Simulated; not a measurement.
# SiO2 (P3_221): O_i (6-fold void), q = −1, part 2 of 3

Wanted: the geometry of O_i (6-fold void) at charge −1 in SiO2 (P3_221), and the states that it brings. We take a cell of 72 host atoms with 1 O put in.

Plane-wave PAW DFT, PBEsol, HSE06 and PBE0; relaxation and single points of a defect supercell at fixed charge in a uniform background.

So far. Step 2 (Relaxing the atoms, PBEsol): Among the atoms that came to bonding distance: Si3–O73 1.71 Å (from 2.18); Si37–O73 1.82 Å (from 2.65).

### 3. Relaxing the atoms, HSE06

Level of this step: plane-wave PAW DFT, HSE06; relaxation of all atoms of a supercell at fixed charge in a uniform background; PAW set soft_1.

A change of functional changes the forces, most of all where a carrier localises, so the structure is relaxed again under HSE06.

The sampling is now the zone centre alone.

Input file qm1_M1.hrelax/input.yaml:

```yaml
crystal:
  checkpoint: "../qm1_M1.relax.run"
  host: checkpoint
total_charge: -1
basis:
  ecutwfc: 420
  xc_grid: 2
hamiltonian:
  xc: hse06
  pseudopotentials: { kind: paw, paw: { folder: soft_1 } }
kpoints:
  mp_grid: { grid: [1, 1, 1] }
magnetization:
  spin_polarized: true
  initial_magnetization: 1
  spin_locking: { lock_magnetization: hard }
scf:
  occupations: { method: fixed }
  max_iter: 80
output:
  forces: true
  charged_corrections:
    epsilon: [2.49, 2.49, 2.52]
    static_epsilon: [4.63, 4.63, 4.85]
    defect_position: [0.463281, 0.173531, 0.405135]
relax:
  f_tol: 0.03
  max_steps: 40
  escape_saddle: false
checkpoint:
  read: "../qm1_M1.relax.run"
  write: "../qm1_M1.hrelax.run"
  compress: false
  write_wavefunctions: true
  write_every: 100000
```

The run is started by

```
$ dft run input.yaml --threads 8 --pin off --max-ram 18841MiB --backend cpu --events-out ev --progress --plain --runs-dir out
```

Numbers of over 12 decimals in the logs are rounded to 6 here.

What it wrote:

```text
[...]
Warning: checkpoint.read: hamiltonian.xc differs: saved pbesol, current hse06; the SCF iterates under this deck's functional from the saved state
crystal.checkpoint: the structure is that of <dir>, a `relax` run, at its step 22: its result, under pbesol at a charge of -1 e; 73 atoms read, 0 with a starting moment; this deck's functional is hse06; crystal.structure_sha256 for this input is
exact exchange: scf.exx.singularity resolves to wigner_seitz, which cuts the screened interaction at the faces of the exchange supercell's Wigner-Seitz cell, so that each pair interacts once, at the shortest of its separations (the periodic images that this [...]
[...]
davidson cushion auto → on  (no smearing: the cushion is to keep the highest requested band from converging to the state above it; pin scf.eigensolver.cushion to override)
Crystal: 73 atoms, lattice volume = 923.038 Å³
Basis set: ecut = 420 eV, 18049 PW (Γ), exchange–correlation on 144×144×150 points (8 copies of the dense FFT grid, shifted against one another)
Bands: 269, of which v1, the nominal top of the filled ones, is band 196 counted from 1 (195 counted from 0)
Symmetry: 1 space group operations
[...]
k-points: 1
[...]
Starting moments: Σ|m| = 1 μB on 73 of 73 sites; this step starts from the density that it was given
[...]
iter 1 solved again at ethr=2.53e-4 eV; its pass at ethr=1.00e-1 eV (dr2=9.89e-1 eV) is discarded
[...]
SCF iter   2: F=—  HF=-43135.853845 eV  |F-HF|=—  |Δ(HF+E_count)|=   2.79e-1  Δρ=1.08e-3 (↑1.06e-3 ↓1.08e-3)  dr2=3.72e-2  dr2_m=6.84e-5  M=1.000 μB ∫|m|=1.100 μB  β_m=0.33  ethr=1.44e-5  ⟨swp⟩=4.0  Hψ=2843  notcnv=0
eigensolver tolerance schedule: the retry pair's looser diagonalisation over-reported the residual by 0.51 of it (diagonalisation noise at 0.56 of the residual, at the tolerance the schedule requests for it); [...]
SCF iter   3: F=—  HF=-43135.844055 eV  |F-HF|=—  |Δ(HF+E_count)|=   9.79e-3  Δρ=3.07e-4 (↑3.01e-4 ↓3.07e-4)  dr2=1.65e-3  dr2_m=2.86e-5  M=1.000 μB ∫|m|=1.100 μB  β_m=0.61  ethr=9.53e-6  ⟨swp⟩=3.0  Hψ=1196  notcnv=0
[...]
SCF iter  10: F=-43135.844087 eV  HF=-43135.844087 eV  |F-HF|=5.11e-9  |Δ(HF+E_count)|=   3.37e-8  Δρ=1.04e-6 (↑8.46e-7 ↓1.04e-6)  dr2=1.39e-8  dr2_m=3.82e-9  M=1.000 μB ∫|m|=1.100 μB  ethr=2.70e-11  ⟨swp⟩=4.0  Hψ=1405  notcnv=0
SCF 1 converged in 10 iterations: F = -43135.844087 eV  dr2 = 1.39e-8
[...]
Exchange kernel: α = 0.2500, screened, ω = 0.2079 Å⁻¹, Wigner–Seitz truncation, v(0) = 894.8054 eV·Å³, q-mesh 1×1×1, nearest image of the exchange supercell L = 9.90 Å, pair-density grid 45×45×54, without the augmentation charges, whose exchange is taken in [...]
Frozen-core exchange: fock
[...]
SCF iter   7: F=-43143.591483 eV  HF=-43143.591486 eV  |F-HF|=3.62e-6  |Δ(HF+E_count)|=   1.77e-5  Δρ=2.25e-5 (↑2.10e-5 ↓2.25e-5)  dr2=5.17e-6  dr2_m=1.83e-6  M=1.000 μB ∫|m|=1.155 μB  ethr=2.02e-8  ⟨swp⟩=5.0  Hψ=1472  notcnv=0
SCF 2 stopped early in 7 iterations: F = -43143.591483 eV  dr2 = 5.17e-6
  Residual-converged pass: ⟨swp⟩=4.0  Hψ=1497  notcnv=0  max |occ|·‖R‖ = 6.0e-6 eV (tolerance 6.7e-6 eV)  dr2=5.20e-6  dr2_m=1.84e-6  dr2_onsite=7.00e-7  max |Δocc| = 0.0e0
hybrid outer 1: dexx = +1.454e-1 eV, tail = 1.56e-4 eV
SCF iter   1: F=—  HF=-43143.590381 eV  |F-HF|=—  |Δ(HF+E_count)|=         —  Δρ=2.29e-5 (↑2.29e-5 ↓2.19e-5)  dr2=7.77e-6  dr2_m=2.25e-7  M=1.000 μB ∫|m|=1.155 μB  β_m=0.30  ethr=2.00e-7  ⟨swp⟩=5.0  Hψ=1463  notcnv=0
[...]
SCF iter   5: F=-43143.590383 eV  HF=-43143.590383 eV  |F-HF|=6.96e-8  |Δ(HF+E_count)|=   3.80e-8  Δρ=1.92e-6 (↑1.92e-6 ↓1.87e-6)  dr2=8.66e-8  dr2_m=2.94e-9  M=1.000 μB ∫|m|=1.155 μB  ethr=3.46e-11  ⟨swp⟩=7.0  Hψ=1804  notcnv=0  defer=6
SCF 3 converged in 5 iterations: F = -43143.590383 eV  dr2 = 8.66e-8
[...]
hybrid outer 2: dexx = +2.291e-6 eV, tail = 2.14e-7 eV, Δε = 1.67e-3 eV (about 6.48e-5 eV left of the loop's levels), ΔF = 2.60e-3 eV/Å (tail 7.72e-4)
this state was not tested for a lower state beside it, because the functional holds exact exchange (a hybrid, or Hartree-Fock), whose exchange loop this test does not read (fock_operator); [...]
relax step   1: F+E_penalty+E_count = -43143.59038282 eV  Δ(F+E_penalty+E_count) = +0.000e0 eV  max|allowed force component| = 4.866e-1 eV/Å  Δτ_max = 0.0000 Å  (22 SCF iters, accepted)
[...]
relax step   2: F+E_penalty+E_count = -43143.66144650 eV  Δ(F+E_penalty+E_count) = -7.106e-2 eV  max|allowed force component| = 2.014e-1 eV/Å  Δτ_max = 0.0163 Å  (7 SCF iters, dr2 threshold 1.48e-5 eV, accepted)
relax step   3: F+E_penalty+E_count = -43143.74686539 eV  Δ(F+E_penalty+E_count) = -8.542e-2 eV  max|allowed force component| = 5.082e-1 eV/Å  Δτ_max = 0.0333 Å  (10 SCF iters, dr2 threshold 2.54e-6 eV, accepted)
relax step   4: F+E_penalty+E_count = -43143.78556411 eV  Δ(F+E_penalty+E_count) = -3.870e-2 eV  max|allowed force component| = 1.162e-1 eV/Å  Δτ_max = 0.0554 Å  (9 SCF iters, dr2 threshold 4.43e-5 eV, accepted)
relax step   5: F+E_penalty+E_count = -43143.78754224 eV  Δ(F+E_penalty+E_count) = -1.978e-3 eV  max|allowed force component| = 1.087e-1 eV/Å  Δτ_max = 0.0388 Å  (12 SCF iters, accepted)
[...]
relax step   6: F+E_penalty+E_count = -43143.78957895 eV  Δ(F+E_penalty+E_count) = -2.037e-3 eV  max|allowed force component| = 1.633e-2 eV/Å  Δτ_max = 0.0145 Å  (11 SCF iters, accepted)
hybrid SCF converged: 2 outer / 11 inner (+0 warm-up), last move |dexx| = 5.74e-6 eV, tail = 1.15e-7 eV
Magnetization: 1.0000 μB (196.0000 up, 195.0000 down)
Absolute magnetization: 1.1492 μB (∫|ρ↑−ρ↓|, with the PAW one-centre terms)
[...]
Per-site moments (μB) at R_I (Å): [(7.288868040399604e-5, 0.659000), (-0.000167178, 0.659553), (-0.00392471, 0.678910), [... 70 left out ...]
Free energy (F): -43143.789579 eV
[...]
Internal energy: -43143.789579 eV  (E = F + TS)
E sigma→0 (E₀):  -43143.789579 eV
Fermi energy:    1.874109 (↑ 1.874109, ↓ 1.809842) eV
[...]
--- Forces (eV/Å), atoms counted from 1 ---
  atom   1  Si    -0.00000536     0.00186385    -0.00145356
  atom   2  Si     0.00279638    -0.00504670     0.00001943
  atom   3  Si     0.01318572    -0.00669730     0.00806412
  [... 3 atoms left out ...]
  atom   7  O     -0.00224985     0.00235959    -0.00019918
  [... 3 atoms left out ...]
  atom  11  Si    -0.00284579    -0.00013221     0.00363007
  [... 5 atoms left out ...]
  atom  17  O      0.00033954    -0.00036253     0.00096517
  [... 5 atoms left out ...]
  atom  23  O      0.00289343     0.00344973    -0.00397619
  [... 13 atoms left out ...]
  atom  37  Si     0.00327104    -0.00893147     0.01631201
  [... 2 atoms left out ...]
  atom  40  O      0.00178535     0.00530251     0.00002096
  [... 2 atoms left out ...]
  atom  43  O     -0.00498392     0.00419955     0.00139559
  [... 7 atoms left out ...]
  atom  51  O     -0.00285931     0.00014477    -0.00155346
  [... 21 atoms left out ...]
  atom  73  O     -0.01020227     0.00000741    -0.00263701
  max |Σ_I F_I| component: 1.14e-3 eV/Å
[...]
--- Band table (eV) ---
[...]
guard bands above this table: 25 of the run's 269 bands. The solve was not asked for them (output.publish_guard_bands: true or output.eigenvalues: true publishes all)
--- Relaxed structure (6 steps of the walk, 6 accepted, 0 SCFs on fresh bases) ---
  F+E_penalty+E_count = -43143.78957895 eV   max|allowed force component| = 1.633e-2 eV/Å
  atoms:
    - { symbol: Si, position: [0.003270, 0.244983, 0.168016] }
    - { symbol: Si, position: [0.277276, 0.275402, -0.000301] }
    - { symbol: Si, position: [0.247909, 0.003646, 0.331517] }
    [... 3 atoms left out ...]
    - { symbol: O, position: [0.209071, 0.131470, 0.394822] }
    [... 3 atoms left out ...]
    - { symbol: Si, position: [0.261496, 0.261231, 0.499147] }
    [... 5 atoms left out ...]
    - { symbol: O, position: [0.421474, 0.294676, 0.564824] }
    [... 5 atoms left out ...]
    - { symbol: O, position: [0.269610, 0.921307, 0.459099] }
    [... 13 atoms left out ...]
    - { symbol: Si, position: [0.477585, 0.220046, 0.172164] }
    [... 2 atoms left out ...]
    - { symbol: O, position: [0.565336, 0.368568, 0.268166] }
    [... 2 atoms left out ...]
    - { symbol: O, position: [0.719577, 0.126676, 0.402601] }
    [... 7 atoms left out ...]
    - { symbol: O, position: [0.629869, 0.208481, 0.604287] }
    [... 21 atoms left out ...]
    - { symbol: O, position: [0.437996, 0.074217, 0.291108] }
```

Wall time 8.5 min (8 threads of Arm Neoverse V2, shared host); peak memory 2.7 GiB.

Relaxation path:

```
step  energy less that of the first step (eV)  largest force component (eV/Å)
   1                                   0.0000                          0.4866
   2                                  -0.0711                          0.2014
   3                                  -0.1565                          0.5082
   4                                  -0.1952                          0.1162
   5                                  -0.1972                          0.1087
   6                                  -0.1992                          0.0163
```

The atoms that moved most (Å):

```
atom      dx      dy      dz  length
 O43   0.039  -0.034   0.041   0.066
 O72   0.026   0.035   0.044   0.062
 O41   0.007  -0.046  -0.039   0.061
 O59   0.024  -0.042  -0.033   0.059
 O49   0.030   0.034  -0.037   0.059
 O60  -0.041   0.015  -0.036   0.057
 O26  -0.043  -0.003   0.035   0.056
 O44  -0.037  -0.019   0.035   0.055
```

The largest force component ends at 0.0163 eV/Å, within the tolerance of 0.03 eV/Å. The energy fell by 0.20 eV.

Neighbours of O73 at the end:

| atom | distance (Å) |
| --- | --- |
| Si3 | 1.705 |
| Si37 | 1.829 |
| O9 | 1.978 |
| O23 | 2.426 |
| O42 | 2.530 |
| O40 | 2.543 |
| O7 | 2.830 |
| O43 | 2.839 |

### 4. Levels and charges at this geometry

This run also reports how far each state near the gap is spread, and the spin density at the nuclei.

Input file qm1_M1.hyb/input.yaml:

```yaml
crystal:
  checkpoint: "../qm1_M1.hrelax.run"
  host: checkpoint
total_charge: -1
basis:
  ecutwfc: 420
  xc_grid: 2
hamiltonian:
  xc: hse06
  pseudopotentials: { kind: paw, paw: { folder: soft_1 } }
kpoints:
  mp_grid: { grid: [1, 1, 1] }
magnetization:
  spin_polarized: true
  initial_magnetization: 1
  spin_locking: { lock_magnetization: hard }
scf:
  occupations: { method: fixed }
  max_iter: 80
output:
  forces: true
  charged_corrections:
    epsilon: [2.49, 2.49, 2.52]
    static_epsilon: [4.63, 4.63, 4.85]
    defect_position: [0.463281, 0.173531, 0.405135]
  eigenvalues: true
  eigenstates: { localisation: true }
  populations: true
  efg: {}
  write_density: true
  write_potential: true
  volumetric_format: npy
checkpoint:
  read: "../qm1_M1.hrelax.run"
  write: "../qm1_M1.hyb.run"
  compress: false
  write_wavefunctions: false
  write_every: 100000
```

What it wrote:

```text
[...]
Crystal: 73 atoms, lattice volume = 923.038 Å³
Basis set: ecut = 420 eV, 18049 PW (Γ), exchange–correlation on 144×144×150 points (8 copies of the dense FFT grid, shifted against one another)
Bands: 269, of which v1, the nominal top of the filled ones, is band 196 counted from 1 (195 counted from 0)
Symmetry: 1 space group operations
[...]
k-points: 1
[...]
Stability of the state it starts from, as read at its close in the collinear treatment: not read, because the functional holds exact exchange (a hybrid, or Hartree-Fock), whose exchange loop this test does not read (fock_operator); its run was given moments
[...]
Frozen-core exchange: fock
[...]
atom  73  O  V_zz =   +12.078371   η = 0.9586   by run symmetry: allowed
[...]
F Makov-Payne    = n/a  (the rows are of the electrons' constant alone; dft place-levels tells what screens the charge)
[...]
--- Band table (eV) ---
[...]
--- Löwdin populations: 73 sites ---
  site symbol       q [e]    m [muB]
     0     Si      2.2066     0.0002
     1     Si      2.2280    -0.0013
     2     Si      2.2708    -0.0263
[...]
6      O      6.7943    -0.0015
[...]
10     Si      2.2122    -0.0002
[...]
16      O      6.7923     0.0000
[...]
22      O      6.8008     0.0024
[...]
36     Si      2.2707    -0.0251
  [... 2 atoms left out ...]
    39      O      6.7915    -0.0012
  [... 2 atoms left out ...]
    42      O      6.7866     0.0046
  [... 7 atoms left out ...]
    50      O      6.7921     0.0001
  [... 21 atoms left out ...]
    72      O      6.5747     0.5705
  spilling = 0.013767 (of n_electrons = 391.000000)
[key lines of the parts left out:]
Magnetization: 1.0000 μB (196.0000 up, 195.0000 down)
Free energy (F): -43143.789579 eV
Fermi energy:    1.874092 (↑ 1.874092, ↓ 1.809826) eV
```

Elapsed: 92 s, on 8 threads; peak memory 2.5 GiB.

From eigenstates.tsv, first k-point; energies on the run's zero. The participation number counts the atoms that a state is spread over, of 73; bands count from 0.

```csv
spin,band,energy (eV),occupation,participation,largest share on,share
down,189,1.075,1.00,21.3,O8,0.12
down,190,1.137,1.00,11.3,O22,0.23
down,191,1.266,1.00,16.2,O42,0.13
down,192,1.437,1.00,6.7,O8,0.32
down,193,1.600,1.00,7.6,O23,0.23
down,194,1.810,1.00,3.7,O73,0.41
down,195,6.005,0.00,2.4,O73,0.49
down,196,8.878,0.00,66.6,O54,0.02
down,197,10.818,0.00,54.7,O27,0.04
down,198,10.885,0.00,57.7,O41,0.03
down,199,11.150,0.00,50.9,O13,0.04
up,190,1.063,1.00,30.4,O14,0.08
up,191,1.213,1.00,12.8,O23,0.20
up,192,1.372,1.00,6.2,O8,0.31
up,193,1.404,1.00,11.0,O73,0.19
up,194,1.528,1.00,8.3,O73,0.19
up,195,1.874,1.00,3.1,O9,0.41
up,196,8.872,0.00,66.8,O54,0.02
up,197,10.811,0.00,55.3,O27,0.04
up,198,10.871,0.00,57.9,O41,0.03
up,199,11.146,0.00,51.4,O13,0.04
up,200,11.214,0.00,50.4,O35,0.04
```

Under HSE06 at the zone centre alone, the highest filled state is spin up, spread over 3 of 73 atoms, and the lowest empty one, 4.13 eV above it, is spin down, spread over 2 of 73 atoms.

Löwdin populations of the atoms near the centre, and their excess over far atoms of the same element, which can also hold differences between inequivalent host sites (the log counts sites from 0):

| atom | distance from the centre (Å) | electrons | excess |
| --- | --- | --- | --- |
| O73 | 1.52 | 6.575 | -0.218 |
| Si3 | 2.10 | 2.271 | 0.063 |
| O40 | 2.24 | 6.791 | -0.001 |
| O17 | 2.26 | 6.792 | -0.001 |
| O23 | 2.34 | 6.801 | 0.008 |
| O7 | 2.34 | 6.794 | 0.001 |
| Si37 | 2.57 | 2.271 | 0.063 |
| O51 | 2.64 | 6.792 | -0.001 |

The largest moments in the atoms' spheres: O73 0.46, O9 0.39, O6 0.01, O43 0.01, Si3 0.00, Si37 0.00 μB.

Contact couplings A = (2/3) μ0 ge μB gN μN ρs / (2S h), for each element's most abundant magnetic isotope:

| atom | isotope | distance from the centre (Å) | contact spin density (e/Å³) | A (MHz) |
| --- | --- | --- | --- | --- |
| Si37 | 29Si | 2.57 | -0.408 | 53.7 |
| Si3 | 29Si | 2.10 | -0.391 | 51.5 |
| O9 | 17O | 2.89 | 0.216 | -19.4 |
| O73 | 17O | 1.52 | 0.197 | -17.7 |
| O6 | 17O | 4.88 | 0.0738 | -6.6 |
| O43 | 17O | 2.80 | 0.0513 | -4.6 |
| O42 | 17O | 3.55 | -0.0431 | 3.9 |
| O40 | 17O | 2.24 | -0.0245 | 2.2 |
| O7 | 17O | 2.34 | -0.0217 | 1.9 |
| O22 | 17O | 3.76 | -0.0199 | 1.8 |

Spin density in the bc plane at fractional x = 0.463, through the centre, with atoms of O and Si within 0.45 Å of it.

Ten even steps from '_' (-0.10 × 1e-1 e/Å³) to '@' (9.49 × 1e-1 e/Å³), each cell a mean:
```
________________________________________________________
________________________________________________________
________________________________________________________
________________________________________________________
________________________________________________________
________________________________________________________
________________________________________________________
________________________________________________________
________________________________________________________
________________________________________________________
________________________________________________________
________________________________________________________
________________________________________________________
________________________________________________________
________________________________________________________
__::==::________________________________________________
__==@@--________________________________________________
____....________________________________________________
________________________________________________________
________________________________________________________
________________________________________________________
________________________________________________________
________________________________________________________
________________________________________________________
```
Columns run along b (9.9 Å), rows up along c (10.9 Å). Atoms in or near the plane, at fractional coordinates: O at (0.31, 0.06), O at (0.29, 0.56), O at (0.80, 0.07), O at (0.80, 0.56), Si at (0.22, 0.17), Si at (0.24, 0.67), Si at (0.74, 0.17), Si at (0.74, 0.66), O at (0.07, 0.29).

Electrostatic potential energy in the bc plane at fractional x = 0.463, through the centre, with atoms of O and Si within 0.45 Å of it. With pseudopotentials it is smooth inside the atoms' cores, unlike the true potential.

Ten even steps from '0' (-31 eV) to '9' (11 eV), each cell a mean:
```
9999999999999999999999999999
9999999999999999999999999999
9999999999999999999999999999
9999999999999999999999999999
9999999999999999999999999999
9998877789999999998777899999
9997521268999999986313689999
9997301037999999973000379999
9997400037999999974000378999
9998754311699999987543115999
9999988500499999998885003899
9999999866899999999998547999
9999999999999999999999999999
9999999999999999999999999999
9999999999999999999999999999
9745899999999999999999999999
8200599999999999999999999999
9301566788999999988777899999
9976310268999999975212689999
9986124038999999973010379999
9987201157999999974000468999
9998744411499999987543005999
9999988500189999999885104999
9999999842599999999998768999
```
Columns run along b (9.9 Å; values clipped at the 3rd and 97th percentile), rows up along c (10.9 Å). Atoms in or near the plane, at fractional coordinates: O at (0.31, 0.06), O at (0.29, 0.56), O at (0.80, 0.07), O at (0.80, 0.56), Si at (0.22, 0.17), Si at (0.24, 0.67), Si at (0.74, 0.17), Si at (0.74, 0.66), O at (0.07, 0.29).

Valence density in the bc plane at fractional x = 0.463, through the centre, with atoms of O and Si within 0.45 Å of it. It is the smooth field of the valence electrons, not physical close to the nuclei.

Values in e/Å³, 13 rows by 16 columns, each cell a mean:
```
0.0 0.0 0.0 0.0 0.1 0.2 0.1 0.0 0.0 0.0 0.0 0.0 0.1 0.1 0.0 0.0
0.0 0.0 0.0 0.0 0.0 0.0 0.0 0.0 0.0 0.0 0.0 0.0 0.0 0.0 0.0 0.0
0.0 0.2 0.3 0.2 0.2 0.2 0.1 0.0 0.0 0.1 0.2 0.1 0.2 0.2 0.1 0.0
0.1 0.5 0.9 0.4 0.3 0.2 0.1 0.0 0.1 0.4 0.8 0.4 0.3 0.2 0.1 0.0
0.0 0.1 0.3 0.3 0.7 0.6 0.1 0.0 0.0 0.2 0.3 0.3 0.7 0.7 0.2 0.0
0.0 0.0 0.1 0.4 2.2 3.2 0.6 0.0 0.0 0.0 0.1 0.3 2.3 4.0 0.8 0.1
0.0 0.0 0.0 0.1 0.5 0.7 0.2 0.0 0.0 0.0 0.0 0.1 0.5 0.9 0.2 0.0
0.0 0.1 0.1 0.0 0.0 0.0 0.0 0.0 0.0 0.0 0.0 0.0 0.0 0.0 0.0 0.0
0.7 2.4 0.9 0.1 0.1 0.1 0.1 0.0 0.0 0.1 0.1 0.1 0.1 0.1 0.0 0.1
1.1 3.8 1.6 0.3 0.4 0.4 0.1 0.0 0.1 0.4 0.6 0.3 0.2 0.2 0.1 0.1
0.1 0.3 0.3 0.2 0.3 0.3 0.1 0.0 0.1 0.3 0.6 0.3 0.3 0.2 0.1 0.0
0.0 0.1 0.2 0.3 1.5 2.5 0.6 0.1 0.0 0.1 0.2 0.4 1.7 2.3 0.4 0.0
0.0 0.0 0.1 0.2 1.9 4.0 0.9 0.1 0.0 0.0 0.0 0.2 1.3 2.1 0.4 0.0
```
Columns run along b (9.9 Å), rows up along c (10.9 Å). Atoms in or near the plane, at fractional coordinates: O at (0.31, 0.06), O at (0.29, 0.56), O at (0.80, 0.07), O at (0.80, 0.56), Si at (0.22, 0.17), Si at (0.24, 0.67), Si at (0.74, 0.17), Si at (0.74, 0.66), O at (0.07, 0.29).

[end of part 2 of 3]

[Logs are printed without paths, hosts, clocks, repeated set-up lines and the standing remarks that a program may print on its own settings, such as how far it seeks lower states.]

[Hosts, paths, dates, database ids (printed as entryN), source tags and the programs' standing remarks are cut or masked in the printed files.]

[A defect's name tells the site on which it was built; relaxed atoms can leave that site.]

[For some hosts the program warned that the k-mesh of the response run may be too coarse for force constants and the static dielectric constant; such warnings are not shown here.]
